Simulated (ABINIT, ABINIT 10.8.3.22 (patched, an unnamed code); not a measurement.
# CsI (Pm-3m): changed settings of a GW run in ABINIT

A base run on CsI (Pm-3m), then changed inputs.

Calculated with ABINIT 10.8.3.22 (patched build); LDA and many-body steps on it, plane waves.

This is a report of a sequence of runs, with most program output left out.

## 1. The structure

Symmetry: Pm-3m, No. 221, cubic system. Conventional cell: a = 4.567 Å, b = 4.567 Å, c = 4.567 Å, α = 90.00°, β = 90.00°, γ = 90.00°. Nearest to Cs lie 8 I at 3.95 Å. Nearest to I lie 8 Cs at 3.95 Å. Farther neighbours and most contacts between anions are not listed.

The cell and positions come from the Crystallography Open Database and are kept as given unless a step says otherwise. Spin-orbit coupling is left out unless a step names it.

## 2. Screening, 2×2×2 mesh, 71 bands, screening to 114.3 eV

This step: ABINIT 10.8.3.22 (patched build); RPA screening on LDA, plane waves, norm-conserving pseudopotentials.

The RPA dielectric matrix is built and inverted for each q.

run.abi reads:

```
acell 3*1.0 Angstrom
rprim 
  4.566700000000 0.000000000000 0.000000000000
  0.000000000000 4.566700000000 0.000000000000
  0.000000000000 0.000000000000 4.566700000000
ntypat 2
znucl 55 53
natom 2
typat 1 2
xred 
  0.000000000000 0.000000000000 0.000000000000
  0.500000000000 0.500000000000 0.500000000000
pp_dirpath "pseudos"
pseudos "Cs.upf, I.upf"
ecut 31
ngkpt 2 2 2
nshiftk 1
shiftk 0 0 0
kptopt 1
chksymbreak 0
istwfk *1
occopt 1
irdwfk 1
optdriver 3
nband 71
ecuteps 4.2
inclvkb 2
awtr 1
symchi 1
indata_prefix "in"
outdata_prefix "out"
tmpdata_prefix "tmp"
```

Started as:

```console
$ abinit run.abi > log
```

It took 11 s on 1 MPI rank of Arm Neoverse V1, shared host; peak memory 0.23 GiB.

Numbers from this step:

* ε∞ with local fields, on this mesh, along the program's q direction: 4.196
* the same without local fields: 5.016
* plasma frequency: 15.22 eV
* plane waves in the screening matrix: 251

Local fields lower ε∞ by 16 %. On a Γ-centred mesh this coarse the value itself is usually too large, while a short band sum pulls it down.

## 3. Base

The self-energy is evaluated for the states that the input lists, and the levels follow from it, in one-shot runs by the linearised quasiparticle equation.

This step: G0W0 on LDA, plane waves, norm-conserving pseudopotentials.

Changes to run.abi since step 2:

```diff
@@ -23,8 +23,17 @@
 irdwfk 1
-optdriver 3
+optdriver 4
 nband 71
+gwcalctyp 0
+ecutsigx 31
+symsigma 1
+nkptgw 2
+kptgw 
+  0.5000000000 0.5000000000 0.0000000000
+  0.0000000000 0.0000000000 0.0000000000
+bdgw 
+  6 10
+  6 11
 ecuteps 4.2
-inclvkb 2
-awtr 1
-symchi 1
+irdscr 1
+ppmodel 1
 indata_prefix "in"
```

Started as:

```console
$ abinit run.abi > log
```

Elapsed: 15 s, on 1 MPI rank; peak memory 0.24 GiB.

Numbers from this step:

| Quantity | Value |
| --- | --- |
| G0W0 gap on the points computed | 5.36 eV |
| starting gap on the mesh | 3.524 eV |
| k of the valence top | 0.5, 0.5, 0 |
| k of the conduction bottom | 0, 0, 0 |
| Z at the valence top | 0.8 |
| Z at the conduction bottom | 0.836 |
| least direct G0W0 gap on the computed points | 5.452 eV |

The gap on the mesh goes from 3.52 eV to 5.36 eV, a correction of +1.84 eV.

## 4. Contour deformation on a plasmon-pole file

Changes to run.abi since step 3:

```diff
@@ -25,3 +25,3 @@
 nband 71
-gwcalctyp 0
+gwcalctyp 2
 ecutsigx 31
@@ -37,3 +37,2 @@
 irdscr 1
-ppmodel 1
 indata_prefix "in"
```

Started as:

```console
$ abinit run.abi > log
```

Wall time 3.1 s (1 MPI rank); peak memory 0.19 GiB.

The run stopped with an error after 3.1 s.

The fault put into this input: contour deformation on a plasmon-pole file.

## 5. The runs together

Times are wall times on 1 MPI rank of Arm Neoverse V1, shared host, good to a factor of about two. A run's time includes the screening step that it read.

```csv
run,mesh,bands,screening cutoff (eV),DFT gap (eV),gap on the mesh (eV),direct (eV),ε∞ used,time
base,2×2×2,71,114.3,3.524,5.360,5.452,4.20,26 s
```

## 6. Summary of results

| Item | Value |
| --- | --- |
| base | 5.360 eV |
| known limits | not at the basis limit; no spin-orbit coupling; coarse k mesh |

What this shows: Bands and cutoff are finite, so the gap is not at the basis limit. The miss can reach some tenths of an eV and take either sign; the mesh is an error of its own. In the G0W0 run levels were corrected at 2 k points alone, so a gap called «on the mesh» is the least over those, and an edge elsewhere would be missed. The 2×2×2 mesh is coarse for this cell, which bears on the long-range parts of exchange and screening. The many-body steps are scalar-relativistic: spin-orbit coupling is not in them.

[Paths, hosts, dates, memory and timing lines, banners, echoed tables and standing remarks are left out of the program output.]

[Logs are printed without paths, hosts, clocks, repeated set-up lines and the standing remarks that a program may print on its own settings, such as how far it seeks lower states.]

[Runs of the session that timed out or met a known fault of the program may be left out.]

[Hosts, paths, dates, database ids (printed as entryN), source tags and the programs' standing remarks are cut or masked in the printed files.]

[G0W0 gaps are taken among the corrected bands and points alone; a level outside them can change the order at an edge.]

[Where the unnamed code stands beside ABINIT at settings called matched, ABINIT's density can come from a denser mesh and the files from another edition; pairs whose starting gaps differed by over 0.03 eV were left out, so agreement reads better than it is.]
